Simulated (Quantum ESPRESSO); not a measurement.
# PbSe (Clausthalite): converging a phonon run, part 3 of 6

Aim: how the phonons of PbSe (Clausthalite) move with one setting, and at what cost.

Quantum ESPRESSO 7.5; DFT LDA, scalar-relativistic, plane waves, PseudoDojo norm-conserving pseudopotentials.

So far. Step 17 (Zone-centre response, cutoff 108 Ry): The highest optical mode lies at 46.5 cm⁻¹, +0.0 from the run before. The relaxed cell has a = 6.041 Å (conventional setting).

## (18) The series together: ecutwfc

No sum rule. Series, by row:

| ecutwfc (Ry) | mode 1 (cm⁻¹) | mode 2 (cm⁻¹) | mode 3 (cm⁻¹) | mode 4 (cm⁻¹) | mode 5 (cm⁻¹) | mode 6 (cm⁻¹) | pressure (GPa) | CPU time (s) |
| --- | --- | --- | --- | --- | --- | --- | --- | --- |
| 30 | -3.76 | -3.76 | -3.76 | 124.2 | 124.2 | 124.2 | -1349 | 535.8 |
| 43 | 2.12 | 2.12 | 2.12 | 55.15 | 55.15 | 55.15 | -472.7 | 1036 |
| 56 | 1.65 | 1.65 | 1.65 | 47.72 | 47.72 | 47.72 | -80.73 | 1360 |
| 69 | 1.21 | 1.21 | 1.21 | 46.81 | 46.81 | 46.81 | -4.86 | 2161 |
| 86 | -1.09 | -1.09 | -1.09 | 46.5 | 46.5 | 46.5 | 0 | 2570 |
| 108 | -0.59 | -0.59 | -0.59 | 46.51 | 46.51 | 46.51 | 0.01 | 4855 |

Shifts of the modes along the series. The frequency less that of the tightest run, optical mode 1 by ecutwfc:

| ecutwfc (Ry) | frequency less that of the tightest run, optical mode 1 (cm⁻¹) |
| --- | --- |
| 30.0 | 77.7 |
| 43.0 | 8.64 |
| 56.0 | 1.21 |
| 69.0 | 0.3 |
| 86.0 | -0.01 |
| 108.0 | 0 |

The loosest runs are far off; in its optical modes the run next to the reference lies 0.01 cm⁻¹ from it.

## (19) Self-consistent run for the response, k mesh 2×2×2

scf.in reads:

```
&control
   calculation = 'scf'
   prefix = 'x'
   outdir = './tmp'
   pseudo_dir = './pseudo'
   tprnfor = .true.
   tstress = .true.
/
&system
   ibrav = 2
   celldm(1) = 11.41614124
   nat = 2
   ntyp = 2
   ecutwfc = 86.0
   occupations = 'smearing'
   smearing = 'gaussian'
   degauss = 0.002
/
&electrons
   conv_thr = 1.0d-12
   mixing_beta = 0.7
   electron_maxstep = 100
/
ATOMIC_SPECIES
 Pb    207.2000  Pb.upf
 Se     78.9710  Se.upf
ATOMIC_POSITIONS crystal
 Pb     0.000000000   0.000000000   0.000000000
 Se     0.500000000   0.500000000   0.500000000
K_POINTS automatic
 2 2 2 0 0 0
```

Run with:

```sh
$ OMP_NUM_THREADS=1 mpirun -n 4 pw.x -nk 2 -in scf.in > scf.out
```

Output:

```text
[banners, grids, parts of the stress and lines that vanish by symmetry left out]
[banner, memory and clock lines left out]
Program PWSCF v.7.5

[...]
kinetic-energy cutoff     =      86.0000  Ry
     charge density cutoff     =     344.0000  Ry
     scf convergence threshold =      1.0E-12
[...]
Exchange-correlation= SLA  PW   NOGX NOGC
                           (   1   4   0   0   0   0   0)
[...]
48 Sym. Ops., with inversion, found
[...]
number of k points=     3  Gaussian smearing, width (Ry)=  0.0020
[...]
End of self-consistent calculation
[...]
the Fermi energy is     9.8619 ev
!    total energy              =    -382.84099224 Ry
[...]
convergence has been achieved in  16 iterations
[...]
atom    1 type  1   force =     0.00000000    0.00000000    0.00000000
     atom    2 type  2   force =     0.00000000    0.00000000    0.00000000
     Total force =     0.000000     Total SCF correction =     0.000000
[...]
total   stress  (Ry/bohr**3)                   (kbar)     P=       27.00
[...]
XML data file, charge density, pseudopotentials, collected wavefunctions
```

Elapsed: 3.5 s, on 4 MPI ranks of Arm Neoverse V1, shared host; 14 s of CPU time.

## (20) Linear response at Γ, k mesh 2×2×2

The response is a sum over the zone, so the k mesh is scanned at a fixed cell.

It starts from a fresh copy of the ground state of step 19.

ph.in reads:

```
phonons
&inputph
   prefix = 'x'
   outdir = './tmp'
   fildyn = 's.dyn'
   tr2_ph = 1.0d-18
   alpha_mix(1) = 0.4
   nmix_ph = 8
/
0.000000000000 0.000000000000 0.000000000000
```

Run with:

```sh
$ OMP_NUM_THREADS=1 mpirun -n 4 ph.x -nk 2 -in ph.in > ph.out
```

Output:

```text
[banners, grids, parts of the stress and lines that vanish by symmetry left out]
[banner, memory and clock lines left out]
Program PHONON v.7.5

[...]
Exchange-correlation= PW
                           (   1   4   0   0   0   0   0)
[...]
kinetic-energy cut-off    =      86.0000  Ry
     charge density cut-off    =     344.0000  Ry
     convergence threshold     =      1.0E-18
[...]
Exchange-correlation= PW
                           (   1   4   0   0   0   0   0)
[...]
q = (   0.0000000   0.0000000   0.0000000 )
     49 Sym.Ops. (with q -> -q+G )
     G cutoff = 1135.6313  (  19977 G-vectors)     FFT grid: ( 48, 48, 48)
     number of k points=     3  Gaussian smearing, width (Ry)=  0.0020
[...]
Mode symmetry, O_h (m-3m)  point group:
[...]
Representation #   1 modes #   1   2   3
[...]
End of self-consistent calculation
     Convergence has been achieved
     Representation #   2 modes #   4   5   6
[...]
End of self-consistent calculation
     Convergence has been achieved
[...]
q = (    0.000000000   0.000000000   0.000000000 )
[...]
freq (    1) =      -9.794326 [THz] =    -326.703564 [cm-1]
     freq (    2) =      -9.794326 [THz] =    -326.703564 [cm-1]
     freq (    3) =      -9.794326 [THz] =    -326.703564 [cm-1]
     freq (    4) =       0.062666 [THz] =       2.090315 [cm-1]
     freq (    5) =       0.062666 [THz] =       2.090315 [cm-1]
     freq (    6) =       0.062666 [THz] =       2.090315 [cm-1]
[...]
Mode symmetry, O_h (m-3m)  point group:
     freq (   1-   3) =       -326.7  [cm-1]   --> T_1u G_15  G_4- I
     freq (   4-   6) =          2.1  [cm-1]   --> T_1u G_15  G_4- I
```

It took 46 s on 4 MPI ranks; 3 min of CPU time.

## (21) Ground state, k mesh 3×3×3

Changes to scf.in since step 19:

```diff
@@ -30,2 +30,2 @@
 K_POINTS automatic
- 2 2 2 0 0 0
+ 3 3 3 0 0 0
```

Run with:

```sh
$ OMP_NUM_THREADS=1 mpirun -n 4 pw.x -nk 4 -in scf.in > scf.out
```

Output:

```text
[banners, grids, parts of the stress and lines that vanish by symmetry left out]
[banner, memory and clock lines left out]
Program PWSCF v.7.5

[...]
kinetic-energy cutoff     =      86.0000  Ry
     charge density cutoff     =     344.0000  Ry
     scf convergence threshold =      1.0E-12
[...]
Exchange-correlation= SLA  PW   NOGX NOGC
                           (   1   4   0   0   0   0   0)
[...]
48 Sym. Ops., with inversion, found
[...]
number of k points=     4  Gaussian smearing, width (Ry)=  0.0020
[...]
End of self-consistent calculation
[...]
the Fermi energy is    10.1949 ev
!    total energy              =    -382.97303693 Ry
[...]
convergence has been achieved in  11 iterations
[...]
atom    1 type  1   force =     0.00000000    0.00000000    0.00000000
     atom    2 type  2   force =     0.00000000    0.00000000   -0.00000000
     Total force =     0.000000     Total SCF correction =     0.000000
[...]
total   stress  (Ry/bohr**3)                   (kbar)     P=      -11.29
[...]
XML data file, charge density, pseudopotentials, collected wavefunctions
```

It took 3.1 s on 4 MPI ranks.

## (22) Zone-centre response, k mesh 3×3×3

It starts from a fresh copy of the ground state of step 21.

ph.in is that of step 20.

Run with:

```sh
$ OMP_NUM_THREADS=1 mpirun -n 4 ph.x -nk 4 -in ph.in > ph.out
```

Output:

```text
[banners, grids, parts of the stress and lines that vanish by symmetry left out]
[banner, memory and clock lines left out]
Program PHONON v.7.5

[...]
Exchange-correlation= PW
                           (   1   4   0   0   0   0   0)
[...]
kinetic-energy cut-off    =      86.0000  Ry
     charge density cut-off    =     344.0000  Ry
     convergence threshold     =      1.0E-18
[...]
Exchange-correlation= PW
                           (   1   4   0   0   0   0   0)
[...]
q = (   0.0000000   0.0000000   0.0000000 )
     49 Sym.Ops. (with q -> -q+G )
     G cutoff = 1135.6313  (  39957 G-vectors)     FFT grid: ( 48, 48, 48)
     number of k points=     4  Gaussian smearing, width (Ry)=  0.0020
[...]
Mode symmetry, O_h (m-3m)  point group:
[...]
Representation #   1 modes #   1   2   3
[...]
End of self-consistent calculation
     Convergence has been achieved
     Representation #   2 modes #   4   5   6
[...]
End of self-consistent calculation
     Convergence has been achieved
[...]
q = (    0.000000000   0.000000000   0.000000000 )
[...]
freq (    1) =       0.066057 [THz] =       2.203426 [cm-1]
     freq (    2) =       0.066057 [THz] =       2.203426 [cm-1]
     freq (    3) =       0.066057 [THz] =       2.203426 [cm-1]
     freq (    4) =       0.828127 [THz] =      27.623356 [cm-1]
     freq (    5) =       0.828127 [THz] =      27.623356 [cm-1]
     freq (    6) =       0.828127 [THz] =      27.623356 [cm-1]
[...]
Mode symmetry, O_h (m-3m)  point group:
     freq (   1-   3) =          2.2  [cm-1]   --> T_1u G_15  G_4- I
     freq (   4-   6) =         27.6  [cm-1]   --> T_1u G_15  G_4- I
```

Elapsed: 43 s, on 4 MPI ranks; 2.9 min of CPU time.

## (23) Ground state, k mesh 4×4×4

Changes to scf.in since step 21:

```diff
@@ -30,2 +30,2 @@
 K_POINTS automatic
- 3 3 3 0 0 0
+ 4 4 4 0 0 0
```

Run with:

```sh
$ OMP_NUM_THREADS=1 mpirun -n 4 pw.x -nk 4 -in scf.in > scf.out
```

Output:

```text
[banners, grids, parts of the stress and lines that vanish by symmetry left out]
[banner, memory and clock lines left out]
Program PWSCF v.7.5

[...]
kinetic-energy cutoff     =      86.0000  Ry
     charge density cutoff     =     344.0000  Ry
     scf convergence threshold =      1.0E-12
[...]
Exchange-correlation= SLA  PW   NOGX NOGC
                           (   1   4   0   0   0   0   0)
[...]
48 Sym. Ops., with inversion, found
[...]
number of k points=     8  Gaussian smearing, width (Ry)=  0.0020
[...]
End of self-consistent calculation
[...]
the Fermi energy is     9.8599 ev
!    total energy              =    -382.96219564 Ry
[...]
convergence has been achieved in  10 iterations
[...]
atom    1 type  1   force =     0.00000000    0.00000000    0.00000000
     atom    2 type  2   force =     0.00000000    0.00000000    0.00000000
     Total force =     0.000000     Total SCF correction =     0.000000
[...]
total   stress  (Ry/bohr**3)                   (kbar)     P=       -0.79
[...]
XML data file, charge density, pseudopotentials, collected wavefunctions
```

It took 4.7 s on 4 MPI ranks; 18 s of CPU time.

## (24) Zone-centre response, k mesh 4×4×4

It starts from a fresh copy of the ground state of step 23.

ph.in is that of step 22.

Run with:

```sh
$ OMP_NUM_THREADS=1 mpirun -n 4 ph.x -nk 4 -in ph.in > ph.out
```

Output:

```text
[banners, grids, parts of the stress and lines that vanish by symmetry left out]
[banner, memory and clock lines left out]
Program PHONON v.7.5

[...]
Exchange-correlation= PW
                           (   1   4   0   0   0   0   0)
[...]
kinetic-energy cut-off    =      86.0000  Ry
     charge density cut-off    =     344.0000  Ry
     convergence threshold     =      1.0E-18
[...]
Exchange-correlation= PW
                           (   1   4   0   0   0   0   0)
[...]
q = (   0.0000000   0.0000000   0.0000000 )
     49 Sym.Ops. (with q -> -q+G )
     G cutoff = 1135.6313  (  39957 G-vectors)     FFT grid: ( 48, 48, 48)
     number of k points=     8  Gaussian smearing, width (Ry)=  0.0020
[...]
Mode symmetry, O_h (m-3m)  point group:
[...]
Representation #   1 modes #   1   2   3
[...]
End of self-consistent calculation
     Convergence has been achieved
     Representation #   2 modes #   4   5   6
[...]
End of self-consistent calculation
     Convergence has been achieved
[...]
q = (    0.000000000   0.000000000   0.000000000 )
[...]
freq (    1) =      -4.939800 [THz] =    -164.773991 [cm-1]
     freq (    2) =      -4.939800 [THz] =    -164.773991 [cm-1]
     freq (    3) =      -4.939800 [THz] =    -164.773991 [cm-1]
     freq (    4) =      -0.015631 [THz] =      -0.521378 [cm-1]
     freq (    5) =      -0.015631 [THz] =      -0.521378 [cm-1]
     freq (    6) =      -0.015631 [THz] =      -0.521378 [cm-1]
[...]
Mode symmetry, O_h (m-3m)  point group:
     freq (   1-   3) =       -164.8  [cm-1]   --> T_1u G_15  G_4- I
     freq (   4-   6) =         -0.5  [cm-1]   --> T_1u G_15  G_4- I
```

Wall time 83 s (4 MPI ranks); 5.5 min of CPU time.

## (25) Self-consistent run for the response, k mesh 6×6×6

Changes to scf.in since step 23:

```diff
@@ -30,2 +30,2 @@
 K_POINTS automatic
- 4 4 4 0 0 0
+ 6 6 6 0 0 0
```

Run with:

```sh
$ OMP_NUM_THREADS=1 mpirun -n 4 pw.x -nk 4 -in scf.in > scf.out
```

Output:

```text
[banners, grids, parts of the stress and lines that vanish by symmetry left out]
[banner, memory and clock lines left out]
Program PWSCF v.7.5

[...]
kinetic-energy cutoff     =      86.0000  Ry
     charge density cutoff     =     344.0000  Ry
     scf convergence threshold =      1.0E-12
[...]
Exchange-correlation= SLA  PW   NOGX NOGC
                           (   1   4   0   0   0   0   0)
[...]
48 Sym. Ops., with inversion, found
[...]
number of k points=    16  Gaussian smearing, width (Ry)=  0.0020
[...]
End of self-consistent calculation
[...]
the Fermi energy is     9.8627 ev
!    total energy              =    -382.96320757 Ry
[...]
convergence has been achieved in  12 iterations
[...]
atom    1 type  1   force =     0.00000000    0.00000000   -0.00000000
     atom    2 type  2   force =     0.00000000    0.00000000    0.00000000
     Total force =     0.000000     Total SCF correction =     0.000000
[...]
total   stress  (Ry/bohr**3)                   (kbar)     P=       -0.87
[...]
XML data file, charge density, pseudopotentials, collected wavefunctions
```

Run time: 9.1 s. Hardware: 4 MPI ranks.

## (26) Linear response at Γ, k mesh 6×6×6

It starts from a fresh copy of the ground state of step 25.

ph.in is that of step 24.

Run with:

```sh
$ OMP_NUM_THREADS=1 mpirun -n 4 ph.x -nk 4 -in ph.in > ph.out
```

Output:

```text
[banners, grids, parts of the stress and lines that vanish by symmetry left out]
[banner, memory and clock lines left out]
Program PHONON v.7.5

[...]
Exchange-correlation= PW
                           (   1   4   0   0   0   0   0)
[...]
kinetic-energy cut-off    =      86.0000  Ry
     charge density cut-off    =     344.0000  Ry
     convergence threshold     =      1.0E-18
[...]
Exchange-correlation= PW
                           (   1   4   0   0   0   0   0)
[...]
q = (   0.0000000   0.0000000   0.0000000 )
     49 Sym.Ops. (with q -> -q+G )
     G cutoff = 1135.6313  (  39957 G-vectors)     FFT grid: ( 48, 48, 48)
     number of k points=    16  Gaussian smearing, width (Ry)=  0.0020
[...]
Mode symmetry, O_h (m-3m)  point group:
[...]
Representation #   1 modes #   1   2   3
[...]
End of self-consistent calculation
     Convergence has been achieved
     Representation #   2 modes #   4   5   6
[...]
End of self-consistent calculation
     Convergence has been achieved
[...]
q = (    0.000000000   0.000000000   0.000000000 )
[...]
freq (    1) =      -2.458253 [THz] =     -81.998507 [cm-1]
     freq (    2) =      -2.458253 [THz] =     -81.998507 [cm-1]
     freq (    3) =      -2.458253 [THz] =     -81.998507 [cm-1]
     freq (    4) =       0.078258 [THz] =       2.610396 [cm-1]
     freq (    5) =       0.078258 [THz] =       2.610396 [cm-1]
     freq (    6) =       0.078258 [THz] =       2.610396 [cm-1]
[...]
Mode symmetry, O_h (m-3m)  point group:
     freq (   1-   3) =        -82.0  [cm-1]   --> T_1u G_15  G_4- I
     freq (   4-   6) =          2.6  [cm-1]   --> T_1u G_15  G_4- I
```

The job ended after 2.3 min (4 MPI ranks; 9.2 min of CPU time).

## (27) Ground state, k mesh 8×8×8

Changes to scf.in since step 25:

```diff
@@ -30,2 +30,2 @@
 K_POINTS automatic
- 6 6 6 0 0 0
+ 8 8 8 0 0 0
```

Run with:

```sh
$ OMP_NUM_THREADS=1 mpirun -n 4 pw.x -nk 4 -in scf.in > scf.out
```

Output:

```text
[banners, grids, parts of the stress and lines that vanish by symmetry left out]
[banner, memory and clock lines left out]
Program PWSCF v.7.5

[...]
kinetic-energy cutoff     =      86.0000  Ry
     charge density cutoff     =     344.0000  Ry
     scf convergence threshold =      1.0E-12
[...]
Exchange-correlation= SLA  PW   NOGX NOGC
                           (   1   4   0   0   0   0   0)
[...]
48 Sym. Ops., with inversion, found
[...]
number of k points=    29  Gaussian smearing, width (Ry)=  0.0020
[...]
End of self-consistent calculation
[...]
the Fermi energy is     9.8645 ev
!    total energy              =    -382.96290300 Ry
[...]
convergence has been achieved in  12 iterations
[...]
atom    1 type  1   force =     0.00000000    0.00000000    0.00000000
     atom    2 type  2   force =    -0.00000000   -0.00000000   -0.00000000
     Total force =     0.000000     Total SCF correction =     0.000000
[...]
total   stress  (Ry/bohr**3)                   (kbar)     P=       -0.23
[...]
XML data file, charge density, pseudopotentials, collected wavefunctions
```

Wall time 17 s (4 MPI ranks).

## (28) Zone-centre response, k mesh 8×8×8

It starts from a fresh copy of the ground state of step 27.

ph.in is that of step 26.

Run with:

```sh
$ OMP_NUM_THREADS=1 mpirun -n 4 ph.x -nk 4 -in ph.in > ph.out
```

Output:

```text
[banners, grids, parts of the stress and lines that vanish by symmetry left out]
[banner, memory and clock lines left out]
Program PHONON v.7.5

[...]
Exchange-correlation= PW
                           (   1   4   0   0   0   0   0)
[...]
kinetic-energy cut-off    =      86.0000  Ry
     charge density cut-off    =     344.0000  Ry
     convergence threshold     =      1.0E-18
[...]
Exchange-correlation= PW
                           (   1   4   0   0   0   0   0)
[...]
q = (   0.0000000   0.0000000   0.0000000 )
     49 Sym.Ops. (with q -> -q+G )
     G cutoff = 1135.6313  (  39957 G-vectors)     FFT grid: ( 48, 48, 48)
     number of k points=    29  Gaussian smearing, width (Ry)=  0.0020
[...]
Mode symmetry, O_h (m-3m)  point group:
[...]
Representation #   1 modes #   1   2   3
[...]
End of self-consistent calculation
     Convergence has been achieved
     Representation #   2 modes #   4   5   6
[...]
End of self-consistent calculation
     Convergence has been achieved
[...]
q = (    0.000000000   0.000000000   0.000000000 )
[...]
freq (    1) =      -0.935855 [THz] =     -31.216775 [cm-1]
     freq (    2) =      -0.935855 [THz] =     -31.216775 [cm-1]
     freq (    3) =      -0.935855 [THz] =     -31.216775 [cm-1]
     freq (    4) =       0.014161 [THz] =       0.472350 [cm-1]
     freq (    5) =       0.014161 [THz] =       0.472350 [cm-1]
     freq (    6) =       0.014161 [THz] =       0.472350 [cm-1]
[...]
Mode symmetry, O_h (m-3m)  point group:
     freq (   1-   3) =        -31.2  [cm-1]   --> T_1u G_15  G_4- I
     freq (   4-   6) =          0.5  [cm-1]   --> T_1u G_15  G_4- I
```

The job ended after 4.3 min (4 MPI ranks).

## (29) Zone-centre response, k mesh 12×12×12

It starts from a fresh copy of the ground state of step 4.

ph.in is that of step 28.

Output:

```text
[banners, grids, parts of the stress and lines that vanish by symmetry left out]
[banner, memory and clock lines left out]
Program PHONON v.7.5

[...]
Exchange-correlation= PW
                           (   1   4   0   0   0   0   0)
[...]
kinetic-energy cut-off    =      86.0000  Ry
     charge density cut-off    =     344.0000  Ry
     convergence threshold     =      1.0E-18
[...]
Exchange-correlation= PW
                           (   1   4   0   0   0   0   0)
[...]
q = (   0.0000000   0.0000000   0.0000000 )
     49 Sym.Ops. (with q -> -q+G )
     G cutoff = 1135.6313  (  39957 G-vectors)     FFT grid: ( 48, 48, 48)
     number of k points=    72  Gaussian smearing, width (Ry)=  0.0020
[...]
Mode symmetry, O_h (m-3m)  point group:
[...]
Representation #   1 modes #   1   2   3
[...]
End of self-consistent calculation
     Convergence has been achieved
     Representation #   2 modes #   4   5   6
[...]
End of self-consistent calculation
     Convergence has been achieved
[...]
q = (    0.000000000   0.000000000   0.000000000 )
[...]
freq (    1) =      -0.032598 [THz] =      -1.087367 [cm-1]
     freq (    2) =      -0.032598 [THz] =      -1.087367 [cm-1]
     freq (    3) =      -0.032598 [THz] =      -1.087367 [cm-1]
     freq (    4) =       1.394095 [THz] =      46.502019 [cm-1]
     freq (    5) =       1.394095 [THz] =      46.502019 [cm-1]
     freq (    6) =       1.394095 [THz] =      46.502019 [cm-1]
[...]
Mode symmetry, O_h (m-3m)  point group:
     freq (   1-   3) =         -1.1  [cm-1]   --> T_1u G_15  G_4- I
     freq (   4-   6) =         46.5  [cm-1]   --> T_1u G_15  G_4- I
```

The job ended after 10 min (4 MPI ranks; 40 min of CPU time).

The highest optical mode lies at 46.5 cm⁻¹, +77.7 from the run before.

## (30) Self-consistent run for the response, k mesh 16×16×16

Changes to scf.in since step 27:

```diff
@@ -30,2 +30,2 @@
 K_POINTS automatic
- 8 8 8 0 0 0
+ 16 16 16 0 0 0
```

Run with:

```sh
$ OMP_NUM_THREADS=1 mpirun -n 4 pw.x -nk 4 -in scf.in > scf.out
```

Output:

```text
[banners, grids, parts of the stress and lines that vanish by symmetry left out]
[banner, memory and clock lines left out]
Program PWSCF v.7.5

[...]
kinetic-energy cutoff     =      86.0000  Ry
     charge density cutoff     =     344.0000  Ry
     scf convergence threshold =      1.0E-12
[...]
Exchange-correlation= SLA  PW   NOGX NOGC
                           (   1   4   0   0   0   0   0)
[...]
48 Sym. Ops., with inversion, found
[...]
number of k points=   145  Gaussian smearing, width (Ry)=  0.0020
[...]
End of self-consistent calculation
[...]
the Fermi energy is     9.8653 ev
!    total energy              =    -382.96279255 Ry
[...]
convergence has been achieved in  12 iterations
[...]
atom    1 type  1   force =     0.00000000    0.00000000    0.00000000
     atom    2 type  2   force =     0.00000000    0.00000000    0.00000000
     Total force =     0.000000     Total SCF correction =     0.000000
[...]
total   stress  (Ry/bohr**3)                   (kbar)     P=        0.05
[...]
XML data file, charge density, pseudopotentials, collected wavefunctions
```

The job ended after 74 s (4 MPI ranks; 4.9 min of CPU time).

[end of part 3 of 6]

[Host names and launcher messages were left out of these logs when they were recorded.]

[Logs are printed without paths, hosts, clocks, repeated set-up lines and the standing remarks that a program may print on its own settings, such as how far it seeks lower states.]

[Hosts, paths, dates, database ids (printed as entryN), source tags and the programs' standing remarks are cut or masked in the printed files.]
